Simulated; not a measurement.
# InAgTe2: unfolded bands

Wanted: the spectral function A(k,E) of InAgTe2 along the parent's path. Spin–orbit coupling is left out of the bands unless a step names it.

Program: an electronic-structure code. Level of theory: DFT, PBEsol, plane-wave PAW, default files, scalar-relativistic. Results are calculated unless marked as measured.

**1. Starting point**

Symmetry: I-42d, No. 122, tetragonal system. The conventional cell has a = 6.467 Å, b = 6.467 Å, c = 12.633 Å, α = 90.00°, β = 90.00°, γ = 90.00°. Te has 2 In at 2.74 Å and 2 Ag at 2.82 Å nearest. In has 4 Te at 2.74 Å nearest. Nearest to Ag lie 4 Te at 2.82 Å. Farther neighbours and most contacts between anions are not listed.

**2. Unfolding onto the small cell**

The supercell folds the bands of 4 small cells together. Projecting each state on the small cell's wave vectors undoes that and gives the initial-state part of what angle-resolved photoemission maps, without matrix elements.

The input, input.yaml:

```yaml
crystal:
  lattice:
    - [-3.2336, 3.2336, 6.31655]
    - [3.2336, -3.2336, 6.31655]
    - [3.2336, 3.2336, -6.31655]
  atoms:
    - { symbol: Te, position: [0.1368, 0.625, 0.0118] }
    - { symbol: Te, position: [0.875, 0.8632, 0.4882] }
    - { symbol: Te, position: [0.6132, 0.125, 0.9882] }
    - { symbol: Te, position: [0.375, 0.3868, 0.5118] }
    - { symbol: In, position: [0.25, 0.75, 0.5] }
    - { symbol: In, position: [0.5, 0.5, 0.0] }
    - { symbol: Ag, position: [0.75, 0.25, 0.5] }
    - { symbol: Ag, position: [0.0, 0.0, 0.0] }
kpoints:
  mp_grid: { grid: [6, 6, 6] }
  band_path:
    path:
      - [[0.0, 0.0, 0.0], [0.0, 0.0, 0.5], [0.25, 0.25, 0.25], [0.0, 0.5, 0.0], [0.0, 0.0, 0.0], [0.5, 0.5, -0.5], [0.315517, 0.684483, -0.315517]]
      - [[-0.315517, 0.315517, 0.315517], [0.0, 0.0, 0.0]]
      - [[0.0, 0.0, 0.5], [-0.131034, 0.131034, 0.5]]
      - [[0.5, 0.5, -0.131034], [0.5, 0.5, -0.5]]
    npoints: 5
scf:
  occupations: { method: fermi_dirac, width: 0.02 }
  n_extra_bands: 14
hamiltonian:
  xc: pbesol
  pseudopotentials: { kind: paw }
output:
  forces: true
  stress: true
  dos:
    projected: true
    de: 0.05
    e_range: [-30, 12]
    nscf_kmesh: { grid: [8, 8, 8] }
  fatbands: true
  eigenstates:
    kpoints:
      - [0.0, 0.0, 0.0]
      - [0.04199275, -0.04199275, 0.04199275]
      - [0.0839855, -0.0839855, 0.0839855]
      - [0.12597825, -0.12597825, 0.12597825]
      - [0.167971, -0.167971, 0.167971]
      - [0.20996375, -0.20996375, 0.20996375]
      # [... 46 more points ...]
      - [0.419927, -0.41992767, -0.41210133]
      - [0.46192, -0.46192033, -0.45409417]
    e_range: [-9.0, 7.0]
    unfold: { supercell_matrix: [[-2, 1, 1], [0, 1, 1], [1, 0, -2]] }
```

Run with:

```bash
dft run input.yaml --threads 4 --pin off --max-ram 8192MiB --backend cpu --events-out ev --progress --plain --runs-dir out
```

Numbers of over 12 decimals in the logs are rounded to 6 here.

The log of the run:

```text
scf.n_extra_bands = 14 over 64 filled bands (N_el = 128.0): the run solves 78 bands
Engine: dft, x86_64-unknown-linux-gnu
Pseudopotentials: kind: paw
Pseudopotential: Te, paw, valence charge 16, recommended cutoff 420 eV (normal), Te.paw
Pseudopotential: In, paw, valence charge 13, recommended cutoff 420 eV (normal), In.paw
Pseudopotential: Ag, paw, valence charge 19, recommended cutoff 420 eV (normal), Ag.paw
Functional definition: PBEsol
  exchange = pbesol_x
  correlation = pbesol_c
Crystal: 8 atoms, lattice volume = 264.188 Å³
Basis set: ecut = 420 eV, 5149 PW (Γ), exchange–correlation on 108×108×108 points (8 copies of the dense FFT grid, shifted against one another)
Bands: 78, of which v1, the nominal top of the filled ones, is band 64 counted from 1 (63 counted from 0)
Symmetry: 8 space group operations
Space group: I-42d (ITA 122), of the structure as read, at distance tolerance 6.4e-5 Å
k-points: 30 of 216 (time reversal used)
Non-local potential: Te, projectors of the file, l = 0: 2, l = 1: 2, l = 2: 2, l = 3: 2
Non-local potential: In, projectors of the file, l = 0: 2, l = 1: 2, l = 2: 2, l = 3: 2
Non-local potential: Ag, projectors of the file, l = 0: 3, l = 1: 2, l = 2: 2, l = 3: 1
PAW form: soft (Blöchl's): semilocal exchange-correlation on the pseudo side does not see the compensation charge
PAW frozen core: Te, regenerated for the run's functional, and the local potential with it (the file was generated under x = pbe(κ = 0.804, μ = 0.219515), c = pbe(β = 0.066725))
PAW frozen core: In, regenerated for the run's functional, and the local potential with it (the file was generated under x = pbe(κ = 0.804, μ = 0.219515), c = pbe(β = 0.066725))
PAW frozen core: Ag, regenerated for the run's functional, and the local potential with it (the file was generated under x = pbe(κ = 0.804, μ = 0.219515), c = pbe(β = 0.066725))
PAW one-centre angular grid: Te, 590 points (default); XC on 64 Gauss nodes
PAW one-centre angular grid: In, 590 points (default); XC on 64 Gauss nodes
PAW one-centre angular grid: Ag, 590 points (default); XC on 64 Gauss nodes
Initial density: superposition of atomic densities (neutral atoms: chi_scale 0, normalization atom), corrected by the library's trained network
Initial wavefunctions: pseudopotential atomic-orbital guess
Functional: x = pbesol(κ = 0.804, μ = 0.123457), c = pbesol(β = 0.046)
SCF iter   1: F=—  HF=-53702.900664 eV  |F-HF|=—  |Δ(HF+E_count)|=         —  Δρ=4.13e-3  dr2=4.74e-2  ethr=1.77e-3  ⟨swp⟩=6.1  Hψ=8869  notcnv=0  defer=70
preconditioner: auto → Resta (q_TF=auto, 2.418 Å⁻¹)  ε∞=3.9  [insulator: Δε(μ)=0.293 eV  Ē_g=11.429 eV  σ=0.020 eV  W_gap=1.00  n_scr=68 (ndim 8)  ℏωp=19.4 eV  f_vac=0.148  D(μ)=0.00/eV (n_scr^D=0)  ε∞_Penn≈3.9]
SCF iter   2: F=—  HF=-53702.887636 eV  |F-HF|=—  |Δ(HF+E_count)|=   1.30e-2  Δρ=1.42e-3  dr2=6.19e-3  ethr=3.70e-5  ⟨swp⟩=2.6  Hψ=4092  notcnv=0  defer=250
SCF iter   3: F=—  HF=-53702.887056 eV  |F-HF|=—  |Δ(HF+E_count)|=   5.81e-4  Δρ=5.86e-4  dr2=1.32e-3  ethr=4.84e-6  ⟨swp⟩=2.2  Hψ=3169  notcnv=0  defer=250
SCF iter   4: F=—  HF=-53702.887273 eV  |F-HF|=—  |Δ(HF+E_count)|=   2.18e-4  Δρ=1.91e-4  dr2=1.63e-4  ethr=1.03e-6  ⟨swp⟩=2.0  Hψ=2808  notcnv=0  defer=250
SCF iter   5: F=—  HF=-53702.887417 eV  |F-HF|=—  |Δ(HF+E_count)|=   1.43e-4  Δρ=5.34e-5  dr2=1.31e-5  ethr=1.27e-7  ⟨swp⟩=2.0  Hψ=2871  notcnv=0  defer=250
SCF iter   6: F=—  HF=-53702.887363 eV  |F-HF|=—  |Δ(HF+E_count)|=   5.34e-5  Δρ=1.35e-5  dr2=5.83e-7  ethr=1.02e-8  ⟨swp⟩=2.0  Hψ=2871  notcnv=0  defer=250
SCF iter   7: F=-53702.887364 eV  HF=-53702.887364 eV  |F-HF|=3.78e-8  |Δ(HF+E_count)|=   1.02e-6  Δρ=4.37e-6  dr2=4.70e-8  ethr=7.81e-11  ⟨swp⟩=12.2  Hψ=12188  notcnv=0
SCF 1 converged in 7 iterations: F = -53702.887364 eV  dr2 = 4.70e-8
  greatest PAW one-centre occupation: 1.001 electrons in one spin orbital (limit 2), on the Ag atom at site 7 (counted from 0), in its partial waves of l = 0
NSCF: frozen V_eff on 49 k-points
NSCF: frozen V_eff on 59 k-points
[...]
SCF converged after 7 iterations
Free energy (F): -53702.887364 eV
Harris-Foulkes:  -53702.887364 eV  (|F-HF|=3.78e-8)
Internal energy: -53702.887363 eV  (E = F + TS)
E sigma→0 (E₀):  -53702.887364 eV
Entropy (-TS):   -0.000001 eV (-0.000 meV/atom)
Fermi energy:    7.673413 eV
--- Per-component energies (eV) ---
  E_band       = -2032.042494
  E_kinetic    = 2267.144204
  E_local      = -15405.725552  (includes V_loc(G=0)·N_el)
  E_nonlocal   = -324.609924
  E_hartree    = 7735.976210
  E_xc         = -1285.436151
  E_vxc        = -1082.164683  (∫ρ·V_xc dr)
  E_paw        = -34182.186702  (= ΣΔE_a)
  E_vpaw       = -2958.642316  (= ΣTr[D̂ρ^β])
  E_aug_tail   = -0.000134  (compensation charges beyond the density's cutoff)
  E_ewald      = -12510.665858
  E_core_change = 2.616544  (= ΣΔE_core)
  E_smearing   = -0.000001  (= −TS)
  E_closure    = -0.000000  (closes the sum)
  Σ components = -53702.887364   (vs F -53702.887364, Δ=0.00e0)
--- Forces (eV/Å), atoms counted from 1 ---
  atom   1  Te    -0.00000000    -0.92035594    -0.00000000
  atom   2  Te     0.92035594    -0.00000000    -0.00000000
  atom   3  Te    -0.00000000     0.92035594    -0.00000000
  atom   4  Te    -0.92035594     0.00000000     0.00000000
  atom   5  In     0.00000000     0.00000000     0.00000000
  atom   6  In     0.00000000     0.00000000     0.00000000
  atom   7  Ag     0.00000000    -0.00000000    -0.00000000
  atom   8  Ag     0.00000000     0.00000000    -0.00000000
  max |Σ_I F_I| component: 3.04e-17 eV/Å
--- Stress (GPa, compression-positive) ---
        0.707546       0.000000       0.000000
       -0.000000       0.707546      -0.000000
        0.000000      -0.000000       0.685285
  P = ⅓ Tr σ = 0.7001 GPa (7.001 kbar)
--- Band table (eV; the first three rows and the last of 30) ---
  k-point 0: bands = [... 60 lower, 5.6868, 7.4123, 7.4123, 7.5125, 7.8337, 9.5934, 9.7611, 11.0761, ... 10 higher]
  k-point 1: bands = [... 60 lower, 5.9417, 6.2136, 7.1249, 7.3371, 8.8133, 9.7454, 10.4726, 10.7693, ... 10 higher]
  k-point 2: bands = [... 60 lower, 6.1924, 6.2678, 6.7419, 7.1395, 9.1705, 9.4475, 10.3520, 10.4855, ... 10 higher]
  k-point 29: bands = [... 60 lower, 6.2103, 6.2103, 6.5786, 6.5786, 9.3936, 9.3936, 9.6451, 9.6451, ... 10 higher]
```

The job ended after 30 s (4 threads of AMD EPYC 9R45, shared host; peak memory 1.3 GiB).

Reading the cycles: dr2 is the Hartree energy of the density residual (eV), the measure of convergence; HF is the Harris–Foulkes estimate of the energy, which meets the free energy F at convergence.

Numbers from this step:

- free energy: -53702.8874 eV
- Fermi energy: 7.673 eV
- symmetry operations: 8
- pressure: 0.7001 GPa
- gap on the k-mesh: 0.3211 eV
- zero of energy: valence-band maximum
- share of occupied states in no projected shell: 0.0058 of the occupied states in the window
- gap on the path: 0.3211 eV
- least direct gap on the path: 0.3211 eV
- valence top on path: 0 eV

A(k,E), total over k along the path and E. Zero: valence-band maximum.

Ten even steps from '_' (0.01 eV⁻¹) to '@' (3.15 eV⁻¹), each cell a mean:
```
::..::..____________..==::..::..::......--..::..::::==::____
__..--..____________::--==--....______----::..::::::::..____
..==::..________..::::--====++==..::++++------::::--==::____
##--..__________....____..::----****==::::....::----::--..__
::--::......::........::::::::--::--..________....____....::
____::------::--::::......________________________......--::
____::::::--==--......____..::________________::..______::==
__::____________________..__..--__..----::--::______________
==______________________________----________________________
@@**::..________________..::--**@@%%**==::....______________
__--==::........____..::::::--::......::==++==--..______....
__..::----::::::::::::::::::::..____::......::::::..__....::
____::::::..__..::::....::::::______..........::::--====::..
......::====++++==------::::__........::........::------==++
++++++++++********######**++++++++++++++####**##########****
++================++**++++++++++++++++++======++++==========
____________________________________________________________
______..::::::::..____......__________....::::..______..::::
________________......________________________..........____
____________________________________________________________
____________________________________________________________
____________________________________________________________
```
Columns: k along the path (Å⁻¹) from 0 to 4.39 (not evenly spaced); rows upwards: E (eV) from -8.54 to 6.15.

Electronic bands along the path, in eV, zero at the valence-band maximum; v1 is the highest filled band, c1 the lowest empty one:

| point | v4 | v3 | v2 | v1 | c1 | c2 | c3 | c4 |
| --- | --- | --- | --- | --- | --- | --- | --- | --- |
| Γ | -1.83 | -0.10 | -0.10 | 0.00 | 0.32 | 2.08 | 2.25 | 3.56 |
| 0.60 of the way | -1.31 | -1.27 | -0.80 | -0.33 | 1.67 | 2.09 | 2.85 | 3.04 |
| X | -0.86 | -0.86 | -0.52 | -0.52 | 1.21 | 1.21 | 2.89 | 2.89 |
| 0.40 of the way | -0.86 | -0.86 | -0.60 | -0.60 | 1.35 | 1.35 | 2.80 | 2.80 |
| P | -0.86 | -0.86 | -0.73 | -0.73 | 1.63 | 1.63 | 2.58 | 2.58 |
| 0.40 of the way | -1.18 | -1.03 | -0.78 | -0.76 | 1.60 | 1.97 | 2.73 | 3.11 |
| N | -1.70 | -1.27 | -1.11 | -0.58 | 1.98 | 2.41 | 3.03 | 3.63 |
| 0.60 of the way | -1.64 | -1.17 | -0.43 | -0.17 | 1.31 | 2.50 | 2.57 | 3.05 |
| Γ | -1.83 | -0.10 | -0.10 | 0.00 | 0.32 | 2.08 | 2.25 | 3.56 |
| 0.40 of the way | -1.66 | -0.93 | -0.38 | -0.38 | 1.35 | 2.11 | 2.39 | 3.03 |
| M | -1.30 | -1.30 | -0.93 | -0.93 | 1.88 | 1.88 | 2.13 | 2.13 |
| 0.40 of the way | -1.44 | -1.10 | -1.09 | -0.83 | 1.84 | 2.01 | 2.23 | 2.39 |
| S | -1.64 | -1.45 | -0.77 | -0.54 | 1.88 | 2.25 | 2.47 | 3.13 |
| jump to S0 | -1.64 | -1.45 | -0.77 | -0.54 | 1.88 | 2.25 | 2.47 | 3.13 |
| 0.60 of the way | -1.60 | -1.24 | -0.53 | -0.33 | 1.53 | 2.65 | 2.75 | 3.00 |
| Γ | -1.83 | -0.10 | -0.10 | 0.00 | 0.32 | 2.08 | 2.25 | 3.56 |
| jump to X | -0.86 | -0.86 | -0.52 | -0.52 | 1.21 | 1.21 | 2.89 | 2.89 |
| 0.40 of the way | -0.87 | -0.87 | -0.57 | -0.57 | 1.26 | 1.26 | 2.98 | 2.98 |
| R | -0.91 | -0.91 | -0.73 | -0.73 | 1.46 | 1.46 | 3.27 | 3.27 |
| jump to G | -0.91 | -0.91 | -0.73 | -0.73 | 1.46 | 1.46 | 3.27 | 3.27 |
| 0.40 of the way | -1.09 | -1.09 | -0.93 | -0.93 | 1.91 | 1.91 | 2.76 | 2.76 |
| M | -1.30 | -1.30 | -0.93 | -0.93 | 1.88 | 1.88 | 2.13 | 2.13 |

Of the projections kept (Te s, Te p, In s, In p, Ag s, Ag d, not projected), the largest for each band there; the rest of the weight can lie on other orbitals:

| point | v4 | v3 | v2 | v1 | c1 | c2 | c3 | c4 |
| --- | --- | --- | --- | --- | --- | --- | --- | --- |
| Γ | Te p 0.76 | Te p 0.82 | Te p 0.82 | Te p 0.82 | Ag s 0.32 | In p 0.58 | Te p 0.40 | In p 0.62 |
| X | Te p 0.77 | Te p 0.77 | Te p 0.79 | Te p 0.79 | In s 0.30 | In s 0.30 | In p 0.31 | In p 0.31 |
| P | Te p 0.79 | Te p 0.79 | Te p 0.75 | Te p 0.75 | Te p 0.43 | Te p 0.43 | Ag s 0.39 | Ag s 0.39 |
| N | Te p 0.67 | Te p 0.75 | Te p 0.75 | Te p 0.75 | Te p 0.47 | Te p 0.39 | In p 0.63 | Ag s 0.38 |
| Γ | Te p 0.76 | Te p 0.82 | Te p 0.82 | Te p 0.82 | Ag s 0.32 | In p 0.58 | Te p 0.40 | In p 0.62 |
| M | Te p 0.69 | Te p 0.69 | Te p 0.80 | Te p 0.80 | Te p 0.48 | Te p 0.48 | In p 0.62 | In p 0.62 |

Peaks of A(k,E) at the labelled points: for each region the eleven nearest the zero at most, each over 6 % of that point's highest, and the highest may be left out; weight and spread sum the levels within three half widths or 0.3 eV, so near peaks share levels. Peaks of the spectral function, the first 40 of 66 rows:

| point | weight on | E (eV) | A (1/eV) | weight near the peak | rms spread of levels (eV) |
| --- | --- | --- | --- | --- | --- |
| Γ | total | -4.16 | 2.224 | 1.427 | 0.096 |
| Γ | total | -3.98 | 4.331 | 1.736 | 0.143 |
| Γ | total | -3.74 | 1.91 | 1.573 | 0.197 |
| Γ | total | -3.44 | 3.238 | 0.965 | 0.127 |
| Γ | total | -3.16 | 0.702 | 0.598 | 0.109 |
| Γ | total | -0.1 | 8.411 | 2.604 | 0.047 |
| Γ | total | 0.32 | 3.733 | 0.824 | 0 |
| Γ | total | 3.56 | 5.496 | 1.329 | 0 |
| Γ | total | 3.92 | 4.512 | 1.068 | 0.01 |
| Γ | total | 4.46 | 0.647 | 0.126 | 0.026 |
| Γ | total | 5.72 | 2.217 | 0.572 | 0.042 |
| X | total | -4.14 | 2.483 | 1.408 | 0.112 |
| X | total | -3.92 | 3.626 | 1.408 | 0.112 |
| X | total | -3.48 | 3.995 | 1.029 | 0.023 |
| X | total | -2.78 | 4.305 | 1.342 | 0.042 |
| X | total | -1.7 | 2.469 | 0.601 | 0 |
| X | total | -1.3 | 0.78 | 0.151 | 0.001 |
| X | total | -0.94 | 1.236 | 0.292 | 0 |
| X | total | 1.88 | 2.506 | 1.444 | 0.122 |
| X | total | 2.14 | 3.756 | 1.444 | 0.122 |
| X | total | 2.94 | 0.579 | 0.497 | 0.099 |
| X | total | 3.18 | 1.653 | 0.497 | 0.099 |
| U | total | -2.82 | 2.542 | 1.074 | 0.142 |
| U | total | -2.54 | 1.951 | 1.074 | 0.142 |
| U | total | -2.1 | 0.899 | 0.239 | 0.091 |
| U | total | -1.9 | 0.477 | 0.368 | 0.206 |
| U | total | -1.64 | 0.688 | 0.188 | 0.113 |
| U | total | -1.34 | 1.392 | 0.328 | 0 |
| U | total | -0.84 | 0.705 | 0.16 | 0 |
| U | total | -0.2 | 0.285 | 0.063 | 0 |
| U | total | 1.64 | 0.427 | 0.092 | 0 |
| U | total | 2.2 | 2.33 | 0.584 | 0 |
| U | total | 2.8 | 0.688 | 0.312 | 0.118 |
| K | total | -4.04 | 3.241 | 1.483 | 0.142 |
| K | total | -3.78 | 3.031 | 2.008 | 0.188 |
| K | total | -3.68 | 3.118 | 1.977 | 0.135 |
| K | total | -3.52 | 4.11 | 1.977 | 0.135 |
| K | total | -2.92 | 2.518 | 0.584 | 0 |
| K | total | -2.4 | 1.71 | 0.411 | 0.026 |
| K | total | -2.08 | 1.444 | 0.434 | 0.07 |

Edge weights, by row:

| state (among the solved points) | E (eV) | k1 | k2 | k3 | weight |
| --- | --- | --- | --- | --- | --- |
| valence top | 0 | 0 | 0 | 0 | 0.86 |
| valence top | 0 | 0.5 | 0.75 | 0.25 | 0.068 |
| valence top | 0 | 0.5 | 0.25 | 0.75 | 0.068 |
| conduction bottom | 0.321 | 0 | 0 | 0 | 0.824 |
| conduction bottom | 0.321 | 0.5 | 0.25 | 0.75 | 0.086 |
| conduction bottom | 0.321 | 0.5 | 0.75 | 0.25 | 0.086 |

The DOS has structure finer than the step of the table below, so its rows give means over 1 eV, whole bins alone (the curve runs from -16.3 to 5.44 eV). Peaks (eV: height): total -14.8: 72.5, -14.6: 79.8, -10.7: 23.5, -4.0: 27.1; Ag 4d -4.0: 20.1, -3.6: 21.8; Te 5p -4.2: 6.59, -1.6: 5.72, -1.2: 5.99, -0.6: 6.45; Te 5s -11.5: 3.95, -11.1: 5.28, -10.7: 18.4; In 5p -10.7: 3.34, 2.9: 3.34, 4.0: 2.55, 4.6: 2.66.

* holds the states left over by the projection beside any projected weight of its own. The DOS by E, zero at the valence-band maximum; means over each step; 7 of 10 lines; values in states/eV/cell:

| E (eV) | total | Ag 4d | Te 5p | Te 5s | In 5p | In 5s | Ag 5s |
| --- | --- | --- | --- | --- | --- | --- | --- |
| -15 | 18.5 | 0.00112 | 0.0872 | 0.205 | 0.0203 | 0.00280 | 0.00378 |
| -14 | 1.46 | 0 | 0.00280 | 5.4e-5 | 4.8e-5 | 5.5e-6 | 7.0e-6 |
| -13 | 0 | 0 | 0 | 0 | 0 | 0 | 0 |
| -12 | 0.869 | 0.00525 | 0.0149 | 0.603 | 0.0345 | 0.146 | 0.0566 |
| -11 | 7.12 | 0.104 | 0.0516 | 5.36 | 0.875 | 0.317 | 0.179 |
| -10 | 0.0110 | 2.4e-4 | 8.1e-6 | 0.00875 | 0.00153 | 4.8e-6 | 1.9e-5 |
| -9 | 0 | 0 | 0 | 0 | 0 | 0 | 0 |
| -8 | 0 | 0 | 0 | 0 | 0 | 0 | 0 |
| -7 | 0.00893 | 1.5e-4 | 0.00404 | 6.2e-5 | 2.4e-5 | 0.00459 | 0 |
| -6 | 2.70 | 0.129 | 1.21 | 0.142 | 0.0683 | 1.12 | 0.0150 |
| -5 | 1.29 | 0.151 | 0.557 | 0.0886 | 0.0353 | 0.398 | 0.0457 |
| -4 | 17.5 | 12.3 | 3.94 | 0.0441 | 0.674 | 0.0720 | 0.435 |
| -3 | 8.91 | 4.59 | 2.81 | 0.0887 | 0.847 | 0.0932 | 0.413 |
| -2 | 6.28 | 1.32 | 3.72 | 0.182 | 0.722 | 0.0693 | 0.129 |
| -1 | 6.10 | 1.01 | 4.41 | 0.112 | 0.274 | 0.0475 | 0.0602 |
| 0 | 1.18 | 0.184 | 0.926 | 0.00678 | 0.0248 | 0.00420 | 0.00281 |
| 1 | 0.561 | 0.00905 | 0.206 | 0.0575 | 0.0491 | 0.165 | 0.0509 |
| 2 | 3.70 | 0.0548 | 1.38 | 0.237 | 0.620 | 1.01 | 0.0996 |
| 3 | 4.80 | 0.0254 | 0.774 | 0.433 | 1.82 | 0.137 | 0.802 |
| 4 | 5.68 | 0.0229 | 1.16 | 0.150 | 1.87 | 0.116 | 0.726 |

This run's widths, added to any smearing of the DOS itself: Gaussian 0.45 eV, Lorentzian 0.2 eV plus 0.08 an eV of depth. The intensity by binding energy, zero at the valence-band maximum; values in % of the maximum within 13 eV:

| binding energy (eV) | 21.2 eV | 40.8 eV | 600 eV | 1486.7 eV | 8047.8 eV |
| --- | --- | --- | --- | --- | --- |
| -1 | 1.99 | 0.957 | 1.19 | 1.37 | 2.54 |
| 0 | 12.4 | 3.27 | 4.27 | 5.48 | 13.2 |
| 1 | 53.4 | 12.6 | 16.7 | 22.1 | 57.2 |
| 2 | 50.8 | 17.3 | 21.0 | 25.7 | 57.7 |
| 3 | 58.9 | 42.3 | 44.3 | 46.8 | 64.0 |
| 4 | 92.6 | 86.8 | 87.4 | 88.2 | 93.1 |
| 5 | 17.4 | 11.2 | 12.7 | 14.1 | 27.2 |
| 6 | 14.0 | 4.58 | 7.10 | 9.49 | 33.3 |
| 7 | 3.38 | 1.94 | 2.91 | 3.48 | 9.13 |
| 8 | 1.47 | 1.42 | 2.39 | 2.78 | 6.90 |
| 9 | 1.03 | 1.44 | 2.96 | 3.61 | 11.3 |
| 10 | 1.40 | 2.18 | 5.95 | 8.15 | 37.1 |
| 11 | 2.29 | 3.74 | 12.0 | 17.3 | 89.7 |
| 12 | - | 4.04 | 9.83 | 12.0 | 37.7 |
| 13 | - | 8.12 | 16.9 | 18.0 | 20.8 |
| 14 | - | 27.9 | 57.0 | 59.1 | 45.4 |
| 15 | - | 41.9 | 85.5 | 88.5 | 65.1 |
| 16 | - | 11.8 | 24.1 | 25.0 | 19.1 |

(Continued in part 2 of 2.)

[Logs are printed without paths, hosts, clocks, repeated set-up lines and the standing remarks that a program may print on its own settings, such as how far it seeks lower states.]

[Hosts, paths, dates, database ids (printed as entryN), source tags and the programs' standing remarks are cut or masked in the printed files.]

[Maps of the electrostatic potential energy from the program leave out the sawtooth potential of an applied field or a dipole correction, so their vacuum need not be flat; work functions include it.]
